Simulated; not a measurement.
# CeAg (Pm-3m): relaxing the cell for a phonon run, part 2 of 2

Wanted: the relaxed cell of CeAg (Pm-3m).

DFT PBEsol, scalar-relativistic, plane waves, PAW.

So far. Step 5 (The orders compared): The start carried on is the ferromagnetic one. Step 6 (Probe on a coarse mesh): The coarse mesh shows no gap and a pressure of -5.0 GPa.

In doubt: a part-filled 4f shell, where there is one, can sit in one of many states, so energies may not be the lowest and differences between runs may mislead; derivatives with an open 4f shell can jump between states, which bears on forces and vibrations.

**8. Bringing the structure to rest**

The relaxation is repeated from its end on the same settings, as a check that it has come to rest.

input.yaml reads:

```yaml
crystal:
  lattice:
    - [3.648765256, 0.0, 0.0]
    - [0.0, 3.648765256, 0.0]
    - [0.0, 0.0, 3.648765256]
  atoms:
    - { symbol: Ce, position: [0.5, 0.5, 0.5], spin: 0.91 }
    - { symbol: Ag, position: [0.0, 0.0, 0.0] }
kpoints:
  mp_grid: { grid: [12, 12, 12] }
hamiltonian:
  xc: pbesol
scf:
  occupations: { method: gaussian, width: 0.1 }
output:
  forces: true
  stress: true
  eigenvalues: true
  populations: true
  write_density: true
  write_potential: true
  elf: true
  volumetric_format: npy
magnetization:
  spin_polarized: true
relax:
  adjacent_minimum: "off"
  f_tol: 0.005
  max_steps: 80
  cell: { stress_tol: 0.05 }
```

Command:

```sh
dft run input.yaml --threads 8 --pin off --max-ram 14336MiB --backend cpu --events-out ev --progress --plain --runs-dir out
```

Numbers of over 12 decimals in the logs are rounded to 6 here.

The program printed:

```text
[...]
Crystal: 2 atoms, lattice volume = 48.578 Å³
Basis set: ecut = 420 eV, 949 PW (Γ), exchange–correlation on 50×50×50 points (8 copies of the dense FFT grid, shifted against one another)
Bands: 26, of which v1, the nominal top of the filled ones, is band 16 counted from 1 (15 counted from 0)
Symmetry: 48 space group operations
[...]
cell:  # Å, volume = 48.5778 Å³
    - [3.648765256, 0.0, 0.0]
    - [0.0, 3.648765256, 0.0]
    - [0.0, 0.0, 3.648765256]
  atoms:
    - { symbol: Ce, position: [0.5, 0.5, 0.5] }
    - { symbol: Ag, position: [0.0, 0.0, 0.0] }
--- Löwdin populations: 2 sites ---
  site symbol       q [e]    m [muB]
     0     Ce     12.3470     0.9914
     1     Ag     18.5311    -0.0063
  spilling = 0.003934 (of n_electrons = 31.000000)
[key lines of the parts left out:]
SCF converged after 6 iterations
Magnetization: 0.9947 μB (15.9974 up, 15.0026 down)
Free energy (F): -14007.034685 eV
Fermi energy:    15.001215 eV
P = ⅓ Tr σ = -0.0060 GPa (-0.060 kbar)
```

Elapsed: 4.8 s, on 8 threads of Arm Neoverse V2, shared host; peak memory 0.54 GiB.

Little changed from the start: no atom moved by 0.005 Å and no cell edge by 0.1 %.

Numbers from this step:

```yaml
pressure: -0.006039 GPa
```

Spin density in the ac plane at fractional y = 0.000, with atoms of Ag within 0.2 Å of it.

Values in units of 1e-2 e/Å³, 14 rows by 14 columns, each cell a mean:
```
0.3 0.2 0.4 0.2 0.0 0.1 0.1 0.1 0.1 0.0 0.0 0.3 0.3 0.2
0.8 0.2 0.0 0.0 0.1 0.1 0.2 0.2 0.2 0.1 0.1 0.0 0.0 0.3
0.5 0.2 0.0 0.1 0.2 0.3 0.4 0.4 0.4 0.3 0.2 0.1 0.0 0.3
0.0 0.0 0.1 0.3 0.4 0.6 0.7 0.8 0.7 0.6 0.4 0.2 0.1 0.0
0.0 0.1 0.2 0.4 0.6 0.9 1.1 1.2 1.1 0.8 0.6 0.3 0.1 0.0
0.0 0.1 0.2 0.5 0.8 1.2 1.5 1.6 1.4 1.1 0.7 0.4 0.2 0.1
0.1 0.1 0.2 0.5 0.9 1.3 1.7 1.8 1.6 1.2 0.8 0.4 0.2 0.1
0.1 0.1 0.2 0.5 0.8 1.2 1.6 1.7 1.5 1.1 0.7 0.4 0.2 0.1
0.0 0.1 0.2 0.4 0.7 1.0 1.2 1.3 1.2 0.9 0.6 0.3 0.1 0.1
0.0 0.0 0.1 0.3 0.5 0.7 0.8 0.9 0.8 0.6 0.4 0.2 0.1 0.0
0.3 0.1 0.0 0.2 0.3 0.4 0.5 0.5 0.5 0.4 0.3 0.1 0.0 0.2
0.8 0.2 0.0 0.0 0.1 0.2 0.2 0.2 0.2 0.2 0.1 0.0 0.0 0.4
0.5 0.2 0.2 0.1 0.0 0.1 0.1 0.1 0.1 0.1 0.0 0.2 0.2 0.2
0.1 0.5 0.8 0.3 0.0 0.0 0.1 0.1 0.0 0.0 0.0 0.5 0.8 0.3
```
Columns run along a (3.6 Å), rows up along c (3.6 Å). Atoms in or near the plane, at fractional coordinates: Ag at (0.00, 0.00).

Electrostatic potential energy in the ac plane at fractional y = 0.000, with atoms of Ag within 0.2 Å of it. With pseudopotentials it is smooth inside the atoms' cores, unlike the true potential.

Ten even steps from '_' (-26 eV) to '@' (18 eV), each cell a mean:
```
____..++%%@@@@@@@@@@##==..__
__..--**%%@@@@@@@@@@%%++::..
--==++%%@@@@@@@@@@@@@@##++==
####%%@@@@@@@@@@@@@@@@@@%%##
@@@@@@@@@@@@@@@@@@@@@@@@@@@@
@@@@@@@@@@@@@@@@@@@@@@@@@@@@
@@@@@@@@@@@@@@@@@@@@@@@@@@@@
@@@@@@@@@@@@@@@@@@@@@@@@@@@@
@@@@@@@@@@@@@@@@@@@@@@@@@@@@
##%%%%@@@@@@@@@@@@@@@@@@%%%%
==++**%%@@@@@@@@@@@@@@%%**++
..::--**%%@@@@@@@@@@%%++--..
____::++%%@@@@@@@@@@##==..__
____..==##@@@@@@@@@@##--____
```
Columns run along a (3.6 Å; values clipped at the 3rd and 97th percentile), rows up along c (3.6 Å). Atoms in or near the plane, at fractional coordinates: Ag at (0.00, 0.00).

Valence density in the ac plane at fractional y = 0.000, with atoms of Ag within 0.2 Å of it. It is the smooth field of the valence electrons, not physical close to the nuclei.

Ten even steps from '_' (0 e/Å³) to '@' (20 e/Å³), each cell a mean:
```
%%**::________________..--**
==--..__________________..--
....______________________..
____________________________
____________________________
____________________________
____________________________
____________________________
____________________________
____________________________
____________________________
--::..__________________..::
##++::________________..--**
@@##--________________..==%%
```
Columns run along a (3.6 Å), rows up along c (3.6 Å). Atoms in or near the plane, at fractional coordinates: Ag at (0.00, 0.00).

In this step the volume went from 24.29 to 24.29 Å³/atom.

**9. Tight relaxation**

Phonons need a cell at rest on their own settings, so the relaxation is repeated with tight tolerances on forces and stress on the k mesh and occupations of the first response run.

input.yaml, the sections that differ from step 8:

```yaml
scf:
  occupations: { method: gaussian, width: 0.15 }
output:
  forces: true
  stress: true
  eigenvalues: true
  populations: true
relax:
  adjacent_minimum: "off"
  f_tol: 0.001
  max_steps: 60
  cell: { stress_tol: 0.01 }
# crystal, kpoints, hamiltonian, magnetization: as in step 8
```

The program printed:

```text
[...]
Crystal: 2 atoms, lattice volume = 48.578 Å³
Basis set: ecut = 420 eV, 949 PW (Γ), exchange–correlation on 50×50×50 points (8 copies of the dense FFT grid, shifted against one another)
Bands: 26, of which v1, the nominal top of the filled ones, is band 16 counted from 1 (15 counted from 0)
Symmetry: 48 space group operations
[...]
cell:  # Å, volume = 48.7622 Å³
    - [3.653376, 0.0, 0]
    - [0.0, 3.653376, 0]
    - [0, 0, 3.653376]
  atoms:
    - { symbol: Ce, position: [0.5, 0.5, 0.5] }
    - { symbol: Ag, position: [0, 0, 0] }
--- Löwdin populations: 2 sites ---
  site symbol       q [e]    m [muB]
     0     Ce     12.3417     1.0080
     1     Ag     18.5362    -0.0053
  spilling = 0.003937 (of n_electrons = 31.000000)
[key lines of the parts left out:]
SCF converged after 9 iterations
Magnetization: 1.0125 μB (16.0062 up, 14.9938 down)
Free energy (F): -14007.059772 eV
Fermi energy:    14.934099 eV
P = ⅓ Tr σ = -0.0009 GPa (-0.009 kbar)
```

Run time: 8.3 s. Hardware: 8 threads; peak memory 0.55 GiB.

Relaxation path:

```tsv
step	energy less that of the first step (eV)	largest force component (eV/Å)	pressure (GPa)	volume (Å³)
1	0.0000	0.0000	0.23	48.58
2	-0.0001	0.0000	-0.09	48.83
3	-0.0001	0.0000	0.00	48.76
4*	-0.0001	0.0000	0.00	48.76
```

Relaxation steps marked * repeat the geometry before them on a plane-wave basis chosen anew for their cell, so energy and pressure can jump there.

Forces are held to the 48 operations that the run works with; a distortion that breaks them can't arise in this run.

```tsv
conventional cell, symmetrised	before	after	change
a (Å)	3.649	3.653	+0.1 %
b (Å)	3.649	3.653	+0.1 %
c (Å)	3.649	3.653	+0.1 %
volume (Å³/atom)	24.29	24.38	+0.4 %
```

The relaxed structure:

```
Ce Ag
1.0
     3.65338    0.00000    0.00000
     0.00000    3.65338    0.00000
     0.00000    0.00000    3.65338
Ce Ag
1 1
Cartesian
  1.8267 1.8267 1.8267
  0.0000 0.0000 0.0000
```

This step gave:

| Property | Result |
| --- | --- |
| magnetization | 1.012 μB |
| absolute magnetization | 1.018 μB |
| site moments | 0.8445, 0.01563 μB |
| pressure | -8.86e-4 GPa |
| volume per atom | 24.38 Å³ |

The forces vanish by symmetry and the pressure is -0.001 GPa, within the tolerances set. The cell now holds 24.38 Å³/atom.

**10. What came out**

```json
{"space group after relaxation (within 0.01 Å)": "Pm-3m", "lattice constant a": "3.653 Å", "lattice constant b": "3.653 Å", "lattice constant c": "3.653 Å", "volume per atom": "24.4 Å³"}
```

In words: The forces vanish by symmetry and the pressure is -0.001 GPa, within the tolerances set. The cell now holds 24.38 Å³/atom. The relaxation keeps the symmetry of its start, so it says nothing on stability against lower symmetry. The magnetic state is the one that the run reached from its starting moments; a lower one was not ruled out. The 4f shell is treated without a U, so valence and screening may be off. Spin-orbit coupling is left out, which can matter for the heavy elements here.

[Logs are printed without paths, hosts, clocks, repeated set-up lines and the standing remarks that a program may print on its own settings, such as how far it seeks lower states.]

[Hosts, paths, dates, database ids (printed as entryN), source tags and the programs' standing remarks are cut or masked in the printed files.]
